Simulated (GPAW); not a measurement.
# Be2C: convergence and level of theory in optics, part 2 of 2

Settings are changed, step by step, from a base run on Be2C. The cell comes from an older database entry, whose edges can differ from later determinations, mostly by under a per cent.

GPAW 26.7.0; DFT, LDA, plane-wave PAW (GPAW data sets), scalar-relativistic, RPA, optical limit.

So far, electronic dielectric constant ε∞, mean over x, y and z (by symmetry where fewer were run): step 4 (dielectric function, RPA) 6.68.

The database entry behind the starting cell differs from later determinations by our own check (0.1 to 0.3 % short, probably kX units), so it need not match the best structure at ambient conditions.

**7. Tetrahedron sum**

Tetrahedron integration interpolates energies linearly between mesh points.

Contents of df.py:

```python
from gpaw.response.df import DielectricFunction

df = DielectricFunction('full.gpw', frequencies={'type': 'nonlinear', 'domega0': 0.03, 'omega2': 8},
                        ecut=50,
                        eta=0.15,
                        nbands=17,
                        integrationmode='tetrahedron integration',
                        txt='df.txt')
for direction in ['x']:
    df.get_dielectric_function(xc='RPA', direction=direction, filename=f'df_{direction}.csv')
```

Run with:

```console
$ OMP_NUM_THREADS=1 python df.py
```

Output:

```text
Using integrator: TetrahedronIntegrator
NonLinearFrequencyDescriptor(from 0.000 to 49.845 eV, 465 points)
Nonperiodic BCs:  [False False False]
Using integrator: TetrahedronIntegrator
NonLinearFrequencyDescriptor(from 0.000 to 49.845 eV, 465 points)
Nonperiodic BCs:  [False False False]

Calculating chi0 body with:
    Ground state adapter containing:
    Number of spins: 1
    Number of kpoints: 4096
    Number of irreducible kpoints: 145
    Number of completely occupied states: 4
    Number of partially occupied states: 4

    Linear response parametrization:
[...]
Calculating chi0 optical extensions with:
    Ground state adapter containing:
    Number of spins: 1
    Number of kpoints: 4096
    Number of irreducible kpoints: 145
    Number of completely occupied states: 4
    Number of partially occupied states: 4

    Linear response parametrization:
    Number of frequency points: 465
    Planewave cutoff: 50.0
    Number of bands: 17
    Number of planewaves: 15
    Broadening (eta): 0.15
Integrating chi0 head and wings.

Symmetries of q_c:
    Direct symmetries (Uq -> q): 48
    Indirect symmetries (TUq -> q): 0
In total 48 allowed symmetries.

145 groups of equivalent kpoints. 96.4599609375% reduction.
```

The job ended after 6.4 s (1 thread of Arm Neoverse V1, shared host; peak memory 0.18 GiB).

Numbers from this step:

| Quantity | Value |
| --- | --- |
| electronic dielectric constant ε∞, mean over x, y and z (by symmetry where fewer were run) | 6.633 |
| main peak of Im epsilon, first axis | 7.500 eV |

The tetrahedron sum gives smoother curves; where it departs from the point sum, at least one of the two isn't converged on this mesh.

The runs together. Table of Im ε by photon energy; read off at these points:

| photon energy (eV) | base run | tetrahedron sum |
| --- | --- | --- |
| 0.0 | 0 | 0 |
| 1.0 | 0.0321 | 0.0307 |
| 2.0 | 0.0751 | 0.0712 |
| 3.0 | 0.159 | 0.145 |
| 4.0 | 0.813 | 0.515 |
| 5.0 | 2.97 | 2.62 |
| 6.0 | 5.36 | 4.62 |
| 7.0 | 15.8 | 15.0 |
| 7.4 | 21.0 | 21.3 |
| 7.5 | 20.6 | 21.9 |
| 8.0 | 17.3 | 15.4 |
| 9.0 | 9.24 | 9.14 |
| 10.0 | 5.58 | 6.11 |
| 11.0 | 4.79 | 4.63 |
| 12.0 | 3.51 | 3.21 |
| 13.0 | 1.84 | 2.26 |
| 14.0 | 1.85 | 1.61 |
| 15.0 | 1.07 | 1.26 |
| 16.0 | 0.922 | 0.911 |
| 17.0 | 0.656 | 0.703 |
| 18.0 | 0.539 | 0.557 |
| 19.0 | 0.457 | 0.411 |

ε∞ goes from 6.68 to 6.63 and the main peak goes from 7.41 to 7.50 eV, at about the same cost with the bands' step included (this step alone took 6.4 s, against 4.3 s).

**8. Scissors of 1.5 eV**

A scissors shift moves all empty bands up rigidly, as a cheap stand-in for the quasiparticle correction.

df.py: that of step 7 with these lines changed.

```diff
@@ -6,3 +6,3 @@
                         nbands=17,
-                        integrationmode='tetrahedron integration',
+                        eshift=1.5,
                         txt='df.txt')
```

Run with:

```console
$ OMP_NUM_THREADS=1 python df.py
```

Output:

```text
Using integrator: PointIntegrator
NonLinearFrequencyDescriptor(from 0.000 to 49.845 eV, 465 points)
Nonperiodic BCs:  [False False False]
Using integrator: PointIntegrator
NonLinearFrequencyDescriptor(from 0.000 to 49.845 eV, 465 points)
Nonperiodic BCs:  [False False False]

Calculating chi0 body with:
    Ground state adapter containing:
    Number of spins: 1
    Number of kpoints: 4096
    Number of irreducible kpoints: 145
    Number of completely occupied states: 4
    Number of partially occupied states: 4

    Linear response parametrization:
    q_c: [0.0, 0.0, 0.0]
[...]
Calculating chi0 optical extensions with:
    Ground state adapter containing:
    Number of spins: 1
    Number of kpoints: 4096
    Number of irreducible kpoints: 145
    Number of completely occupied states: 4
    Number of partially occupied states: 4

    Linear response parametrization:
    Number of frequency points: 465
    Planewave cutoff: 50.0
    Number of bands: 17
    Number of planewaves: 15
    Broadening (eta): 0.15
Integrating chi0 head and wings.

Symmetries of q_c:
    Direct symmetries (Uq -> q): 48
    Indirect symmetries (TUq -> q): 0
In total 48 allowed symmetries.

145 groups of equivalent kpoints. 96.4599609375% reduction.

Integral kind: spectral function wings
```

Wall time 4.2 s (1 thread); peak memory 0.17 GiB.

Read-outs, printed or worked out from the files:

| Item | Value |
| --- | --- |
| electronic dielectric constant ε∞, mean over x, y and z (by symmetry where fewer were run) | 5.790 |
| main peak of Im epsilon, first axis | 8.912 eV |

The runs together. The Im ε by photon energy; read off at these points:

| photon energy (eV) | base run | scissors of 1.5 eV |
| --- | --- | --- |
| 0.0 | 0 | 0 |
| 1.0 | 0.0321 | 0.0175 |
| 2.0 | 0.0751 | 0.0383 |
| 3.0 | 0.159 | 0.0679 |
| 4.0 | 0.813 | 0.121 |
| 5.0 | 2.97 | 0.279 |
| 6.0 | 5.36 | 1.93 |
| 7.0 | 15.8 | 3.63 |
| 7.4 | 21.0 | 4.56 |
| 8.0 | 17.3 | 8.25 |
| 9.0 | 9.24 | 20.7 |
| 10.0 | 5.58 | 9.44 |
| 11.0 | 4.79 | 7.43 |
| 12.0 | 3.51 | 4.85 |
| 13.0 | 1.84 | 3.61 |
| 14.0 | 1.85 | 2.57 |
| 15.0 | 1.07 | 2.15 |
| 16.0 | 0.922 | 1.20 |
| 17.0 | 0.656 | 1.27 |
| 18.0 | 0.539 | 0.716 |
| 19.0 | 0.457 | 0.714 |

ε∞ goes from 6.68 to 5.79 and the main peak goes from 7.41 to 8.91 eV, at about the same cost with the bands' step included (this step alone took 4.2 s, against 4.3 s).

**9. Runs side by side**

Times include the step that made the bands; memory is that of the last step alone.

Times are for 1 thread of Arm Neoverse V1, shared host. The series side by side:

| no. | run | electronic dielectric constant ε∞, mean over x, y and z (by symmetry where fewer were run) | main peak of Im epsilon, first axis (eV) | time | memory (GiB) |
| --- | --- | --- | --- | --- | --- |
| 1 | dielectric function, RPA | 6.684 | 7.408 | 23 s | 0.17 |
| 2 | ALDA kernel | 6.79 | 7.397 | 24 s | 0.21 |
| 3 | local-field cutoff, 20 eV | 7.121 | 7.354 | 23 s | 0.17 |
| 4 | tetrahedron sum | 6.633 | 7.500 | 26 s | 0.18 |
| 5 | scissors of 1.5 eV | 5.790 | 8.912 | 23 s | 0.17 |

**10. Summary of results**

| Property | Result |
| --- | --- |
| electronic dielectric constant ε∞, mean over x, y and z (by symmetry where fewer were run) (RPA) | 6.68 |
| main peak of Im epsilon, first axis | 7.41 eV |

In words: ε∞ moves most in “scissors of 1.5 eV” (-13 %), “local-field cutoff, 20 eV” (+7 %) and “ALDA kernel” (+2 %). It changes by under 1 % in “tetrahedron sum”. On the mesh the gap is 1.16 eV and the least direct gap 3.97 eV, so on this mesh the band edges lie at different points. Across the runs of step 9 the electronic dielectric constant ε∞, mean over x, y and z (by symmetry where fewer were run) runs from 5.79 (scissors of 1.5 eV) to 7.12 (local-field cutoff, 20 eV). In the base spectrum excitons and phonon-assisted transitions are missing; LDA gaps are as a rule too small, which pulls the onset down and ε∞ up. The sum runs over mesh points, so small or evenly spaced maxima can still be ripples of the mesh.

[Machine, clock and banner lines and Python warnings are left out of the logs.]

[Logs are printed without paths, hosts, clocks, repeated set-up lines and the standing remarks that a program may print on its own settings, such as how far it seeks lower states.]

[Hosts, paths, dates, database ids (printed as entryN), source tags and the programs' standing remarks are cut or masked in the printed files.]
